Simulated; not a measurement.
# The hydrogen interstitial H_i (bond centre, by Br) in LiBr (Fm-3m) at charge +1, part 2 of 2

One charge state (+1) of a hydrogen interstitial in LiBr (Fm-3m), run in a cell of 32 host atoms with 1 H put in.

Plane-wave PAW DFT, PBE; relaxation and single points of a defect supercell at fixed charge in a uniform background.

So far. Step 2 (Geometry, PBE): Among the atoms that came to bonding distance: Br29–H33 1.71 Å (from 3.08).

### Step 3. Single point

Level of this step: plane-wave PAW DFT, PBE; single point of a charged defect supercell on the structure relaxed with PBE.

This run also reports how far each state near the gap is spread.

Input file qp1.point/input.yaml:

```yaml
crystal:
  checkpoint: "../qp1.relax_smeared.run"
  host: checkpoint
total_charge: 1
basis:
  ecutwfc: 420
  xc_grid: 2
hamiltonian:
  xc: pbe
kpoints:
  mp_grid: { grid: [1, 1, 1] }
scf:
  occupations: { method: fermi_dirac, width: 0.01 }
  max_iter: 80
output:
  forces: true
  eigenvalues: true
  charged_corrections:
    epsilon: 3.56
    static_epsilon: 12.63
    defect_position: [0.5, 0.624999, 0.624999]
  eigenstates: { localisation: true }
  populations: true
  band_densities: [{ bands: [v1, v1] }, { bands: [c1, c1] }]
  write_density: true
  write_potential: true
  volumetric_format: npy
checkpoint:
  read: "../qp1.relax_smeared.run"
  write: "../qp1.point.run"
  compress: false
  write_wavefunctions: false
  write_every: 100000
```

Launch:

```console
> dft run input.yaml --threads 4 --pin off --max-ram 7536MiB --backend cpu --events-out ev --progress --plain --runs-dir out
```

Numbers of over 12 decimals in the logs are rounded to 6 here.

Log:

```text
[...]
crystal.checkpoint: the structure is that of <dir>, a `relax` run, at its step 12: its result, under pbe at a charge of 1 e; 33 atoms read, 0 with a starting moment; crystal.structure_sha256 for this input is
[...]
Crystal: 33 atoms, lattice volume = 668.729 Å³
Basis set: ecut = 420 eV, 13067 PW (Γ), exchange–correlation on 128×128×128 points (8 copies of the dense FFT grid, shifted against one another)
Bands: 113, of which v1, the nominal top of the filled ones, is band 80 counted from 1 (79 counted from 0)
Symmetry: 1 space group operations
[...]
k-points: 1
[...]
SCF iter   1: F=—  HF=-47873.350488 eV  |F-HF|=—  |Δ(HF+E_count)|=         —  Δρ=1.78e-6  dr2=2.12e-8  ethr=4.19e-11  ⟨swp⟩=4.0  Hψ=270  notcnv=0
[...]
SCF iter   2: F=-47873.350488 eV  HF=-47873.350488 eV  |F-HF|=7.64e-9  |Δ(HF+E_count)|=   1.03e-8  Δρ=9.93e-7  dr2=6.34e-9  ethr=1.32e-11  ⟨swp⟩=8.0  Hψ=583  notcnv=0
SCF 1 converged in 2 iterations: F = -47873.350488 eV  dr2 = 6.34e-9
[...]
SCF converged after 2 iterations
Free energy (F): -47873.350488 eV
[...]
Internal energy: -47873.350488 eV  (E = F + TS)
E sigma→0 (E₀):  -47873.350488 eV
Fermi energy:    4.304590 eV
[...]
--- Forces (eV/Å), atoms counted from 1 ---
  atom   1  Li     0.00027085    -0.00037940     0.00065051
  atom   2  Li    -0.00000592     0.00002672    -0.00148073
  [... 3 atoms left out ...]
  atom   6  Li     0.00043106     0.00004404    -0.00129933
  atom   7  Li     0.00032264    -0.00064475     0.00028797
  [... 4 atoms left out ...]
  atom  12  Li     0.00028033     0.00031250     0.00010472
  [... 2 atoms left out ...]
  atom  15  Li     0.00013838     0.00072155     0.00052199
  [... 7 atoms left out ...]
  atom  23  Br     0.00008069     0.00083895     0.00034230
  atom  24  Br     0.00143245    -0.00217712    -0.00053370
  [... 2 atoms left out ...]
  atom  27  Br    -0.00408413     0.00207941    -0.00269643
  [... 1 atom left out ...]
  atom  29  Br     0.00257274     0.00214614     0.00318766
  [... 2 atoms left out ...]
  atom  32  Br     0.00060864    -0.00052076     0.00017938
  atom  33  H      0.00048490    -0.00026181    -0.00055858
  max |Σ_I F_I| component: 3.34e-5 eV/Å
--- Charged-cell corrections in eV (Makov–Payne, q = +1.000 e, ε = 3.560 of the electrons, 12.630 with the ions) ---
[...]
E_corr1          = +0.668018  (monopole, q²α_M/2εL)
  F Makov-Payne    = n/a  (the rows are of the electrons' constant alone; dft place-levels tells what screens the charge)
[...]
--- Band table (eV) ---
[...]
--- Löwdin populations: 33 sites ---
  site symbol       q [e]
     0     Li      2.3875
     1     Li      2.3799
  [... 3 atoms left out ...]
     5     Li      2.3800
     6     Li      2.3876
  [... 4 atoms left out ...]
    11     Li      2.3740
  [... 2 atoms left out ...]
    14     Li      2.3875
  [... 7 atoms left out ...]
    22     Br      7.5315
    23     Br      7.5398
  [... 2 atoms left out ...]
    26     Br      7.2529
  [... 1 atom left out ...]
    28     Br      7.2500
  [... 2 atoms left out ...]
    31     Br      7.5399
    32      H      0.9033
  spilling = 0.006067 (of n_electrons = 160.000000)
--- Band densities, each state counted as filled ---
  window                                       electrons  max residual (eV)  cut levels
  bands: [v1, v1]                               2.000000             1.4e-9           0
  bands: [c1, c1]                               2.000000             3.5e-5           0
```

It took 1.2 s on 4 threads of Intel Xeon Platinum 8488C (Sapphire Rapids), shared host; peak memory 0.73 GiB; 3.7 s of CPU time.

States next to the filling edge at the first k-point, on the run's own zero (eigenstates.tsv). The participation number counts the atoms that a state is spread over, of 33; bands count from 0.

```
spin  band  energy (eV)  occupation  participation  largest share on  share
both    74        1.825        2.00           13.7              Br17   0.11
both    75        1.923        2.00            9.8              Br20   0.11
both    76        1.925        2.00           10.3              Br18   0.12
both    77        2.011        2.00           17.0              Br18   0.08
both    78        2.055        2.00           17.5              Br20   0.08
both    79        2.060        2.00           18.4              Br19   0.07
both    80        6.545        0.00           11.7               H33   0.17
both    81        7.360        0.00           22.2               H33   0.10
both    82        7.986        0.00           17.2               H33   0.09
both    83        8.374        0.00           16.4               Li1   0.08
both    84        8.479        0.00           29.3              Li12   0.06
```

Under PBE at the zone centre alone, the highest filled state is spread over 18 of 33 atoms, and the lowest empty one, 4.48 eV above it, is spread over 12 of 33 atoms.

Löwdin populations of the atoms near the centre, and their excess over far atoms of the same element, which can also hold differences between inequivalent host sites (the log counts sites from 0):

```
atom  distance from the centre (Å)  electrons  excess
Br27                          1.21      7.253  -0.281
 H33                          1.33      0.903       -
Li12                          1.68      2.374  -0.009
Br29                          2.82      7.250  -0.284
Br32                          3.11      7.540   0.006
Br24                          3.12      7.540   0.005
Br23                          3.13      7.531  -0.003
Li15                          3.17      2.388   0.005
```

Smooth density of the highest filled band in the bc plane at fractional x = 0.500, through the centre, with atoms of Li and Br within 0.45 Å of it.

Values in units of 1e-2 Å⁻³, 13 rows by 16 columns, each cell a mean:
```
1.7 1.2 0.2 0.0 0.0 0.0 0.0 0.0 0.0 0.0 0.0 0.0 0.0 0.1 0.4 0.1
0.5 0.2 0.1 0.5 0.6 0.1 0.0 0.0 0.0 0.0 0.0 0.0 0.0 0.0 0.0 0.3
0.0 0.0 0.6 1.9 0.6 0.2 0.1 0.0 0.0 0.0 0.0 0.1 0.0 0.0 0.0 0.0
0.0 0.1 0.4 0.1 0.9 0.9 0.1 0.0 0.0 0.0 0.0 0.0 0.0 0.0 0.0 0.0
0.0 0.0 0.0 0.5 0.9 0.3 0.0 0.1 0.2 0.0 0.0 0.0 0.0 0.0 0.0 0.0
0.0 0.0 0.0 0.1 0.1 0.0 0.1 0.6 0.4 0.1 0.1 0.0 0.0 0.0 0.0 0.0
0.0 0.0 0.0 0.0 0.0 0.0 0.2 0.3 0.4 1.2 0.3 0.0 0.0 0.0 0.0 0.0
0.0 0.0 0.0 0.0 0.0 0.0 0.0 0.1 0.6 0.4 0.0 0.1 0.2 0.0 0.0 0.0
0.0 0.0 0.0 0.0 0.0 0.0 0.0 0.0 0.0 0.0 0.4 1.6 1.0 0.1 0.1 0.0
0.0 0.0 0.0 0.0 0.0 0.0 0.0 0.0 0.0 0.1 1.2 2.0 0.1 1.0 0.3 0.0
0.1 0.0 0.0 0.0 0.0 0.0 0.0 0.0 0.0 0.1 0.3 0.1 1.3 0.8 0.1 0.0
0.8 0.1 0.0 0.0 0.0 0.0 0.0 0.0 0.0 0.0 0.0 0.2 0.3 0.1 0.2 1.0
0.2 0.8 0.3 0.0 0.0 0.0 0.0 0.0 0.0 0.0 0.0 0.0 0.0 0.1 1.0 2.2
```
Columns run along b (9.5 Å), rows up along c (9.5 Å). Atoms in or near the plane, at fractional coordinates: Li at (0.00, 0.49), Li at (0.23, 0.24), Li at (0.50, 0.00), Li at (0.75, 0.77), Br at (0.00, 0.00), Br at (0.25, 0.75), Br at (0.53, 0.51), Br at (0.75, 0.25).

Smooth density of the lowest empty band in the bc plane at fractional x = 0.500, through the centre, with atoms of Li and Br within 0.45 Å of it.

Values in units of 1e-2 Å⁻³, 13 rows by 16 columns, each cell a mean:
```
0.3 0.1 0.1 0.1 0.2 0.1 0.1 0.1 0.1 0.1 0.1 0.1 0.1 0.0 0.1 0.3
0.0 0.1 0.2 0.1 0.1 0.0 0.1 0.1 0.1 0.1 0.1 0.1 0.0 0.0 0.0 0.1
0.1 0.2 0.1 0.1 0.2 0.2 0.0 0.1 0.1 0.1 0.1 0.1 0.2 0.1 0.1 0.1
0.1 0.1 0.2 0.7 0.5 0.1 0.1 0.2 0.1 0.0 0.2 0.5 0.5 0.2 0.1 0.1
0.1 0.0 0.1 0.3 0.1 0.3 0.6 0.2 0.5 1.0 0.2 1.5 1.1 0.2 0.0 0.0
0.0 0.1 0.1 0.2 0.5 1.2 1.5 0.5 2.4 6.9 0.6 2.0 1.0 0.1 0.0 0.0
0.1 0.0 0.1 0.4 1.2 2.4 3.5 2.1 1.7 6.8 0.4 0.8 0.4 0.1 0.0 0.0
0.0 0.0 0.2 0.7 1.7 3.0 3.1 0.7 1.6 1.1 0.1 0.2 0.1 0.0 0.0 0.0
0.0 0.1 0.2 0.7 1.6 2.2 1.5 0.3 0.0 0.0 0.0 0.0 0.1 0.1 0.0 0.0
0.1 0.1 0.1 0.7 0.6 0.9 0.6 0.2 0.1 0.0 0.0 0.1 0.2 0.2 0.0 0.1
0.1 0.1 0.0 0.4 0.2 0.3 0.2 0.1 0.1 0.0 0.0 0.2 0.2 0.0 0.1 0.1
0.1 0.1 0.0 0.1 0.1 0.2 0.1 0.1 0.1 0.0 0.0 0.0 0.0 0.1 0.1 0.0
0.2 0.3 0.0 0.1 0.1 0.2 0.1 0.1 0.1 0.0 0.1 0.1 0.1 0.1 0.0 0.1
```
Columns run along b (9.5 Å), rows up along c (9.5 Å). Atoms in or near the plane, at fractional coordinates: Li at (0.00, 0.49), Li at (0.23, 0.24), Li at (0.50, 0.00), Li at (0.75, 0.77), Br at (0.00, 0.00), Br at (0.25, 0.75), Br at (0.53, 0.51), Br at (0.75, 0.25).

Electrostatic potential energy in the bc plane at fractional x = 0.500, through the centre, with atoms of Li and Br within 0.45 Å of it. With pseudopotentials it is smooth inside the atoms' cores, unlike the true potential.

Ten even steps from '0' (-68 eV) to '9' (8 eV), each cell a mean:
```
027999999998656899999999720
479999999999888999999999853
999999999999999999999999998
999999867899999999987789999
999996102799999999975579999
999971001799999999865689999
999961003899999999988899999
999974358999999999999999999
999998899999999999999999999
999999999999975579999999999
678999999999610048999999998
468999999998300048999999986
579999999997300379999999975
899999999998646899999999987
999999999999999999999999999
999999999999999999987679999
999998778999999999841048999
999986557999999999400038999
999985468999999998300169999
999987789999999999634699999
999999999999999999989999999
668999999999998999999999998
015899999999866799999999972
004999999998645799999999830
```
Columns run along b (9.5 Å; values clipped at the 3rd and 97th percentile), rows up along c (9.5 Å). Atoms in or near the plane, at fractional coordinates: Li at (0.00, 0.49), Li at (0.23, 0.24), Li at (0.50, 0.00), Li at (0.75, 0.77), Br at (0.00, 0.00), Br at (0.25, 0.75), Br at (0.53, 0.51), Br at (0.75, 0.25).

From the caveats of place-levels on the PBE run of this state at the zone centre alone, each cut to its opening words:

- charge +1: it parts from the run at its places by a charge that spreads by about 2.2 Å along one vector (1.3 Å or more is wide), by its potential at epsilon 3.56, taken [...]
- charge +1: its only k-point is the zone centre, where a defect's energies can be off by tenths of an eV or more
- charge +1: its alignment with the host at atomic sites is doubtful: the mean over the far sites moves by +0.0898 eV from their farther parts to their nearer, more than [...]
- charge +1: its displacements don't fall off away from the defect: farther atoms stand 0.075 Å off the host's places

### Step 4. What came out

| Quantity | Value |
| --- | --- |
| charge | +1 |
| total moment | none, the run has no spin polarisation |
| energy gained in the first finished relaxation of this state as set up | 2.19 eV, from the start as set up |
| largest displacement from the places given at the start | 1.33 Å |
| neighbours of H33 | Br 1.71, Br 1.72, Li 2.32, Li 2.32, Br 3.41, Br 3.41, Br 3.41, Br 3.41, Li 3.47, Li 3.47 Å |
| highest filled state at the first k-point | spread over 18 of 33 atoms |
| lowest empty state at the first k-point | 4.48 eV above it, spread over 12 of 33 atoms |

**Reading.** At charge +1 the cell relaxes by 2.19 eV from its start (a figure that depends in part on that start) in its first finished relaxation; after the last one (PBE) atoms stand up to 1.33 Å from the places given at the start; at the first k-point the highest filled state is spread over 18 of 33 atoms and the lowest empty one lies 4.48 eV above it. place-levels (PBE) holds charge +1 at 0 μB. The energy fell by 2.192 eV from the randomly displaced start; against the sites as typed, H33 ends farthest off, by 1.33 Å, once the mean shift is taken out. H33 ends 1.33 Å from where it was put, so the defect's name tells the start alone. Against a neutral run at the same places, place-levels reads the difference in charge as wide (2.22 Å where it is widest against the cell, wide from 1.35 Å); the carrier so read can be that of either run. Limits: sampling at the zone centre alone can move energies of charged and open-shell states by tenths of an eV or more in cells of this size; PBE makes the gap too small and tends to spread out bound carriers.

[Logs are printed without paths, hosts, clocks, repeated set-up lines and the standing remarks that a program may print on its own settings, such as how far it seeks lower states.]

[Hosts, paths, dates, database ids (printed as entryN), source tags and the programs' standing remarks are cut or masked in the printed files.]

[A defect's name tells the site on which it was built; relaxed atoms can leave that site.]

[For some hosts the program warned that the k-mesh of the response run may be too coarse for force constants and the static dielectric constant; such warnings are not shown here.]
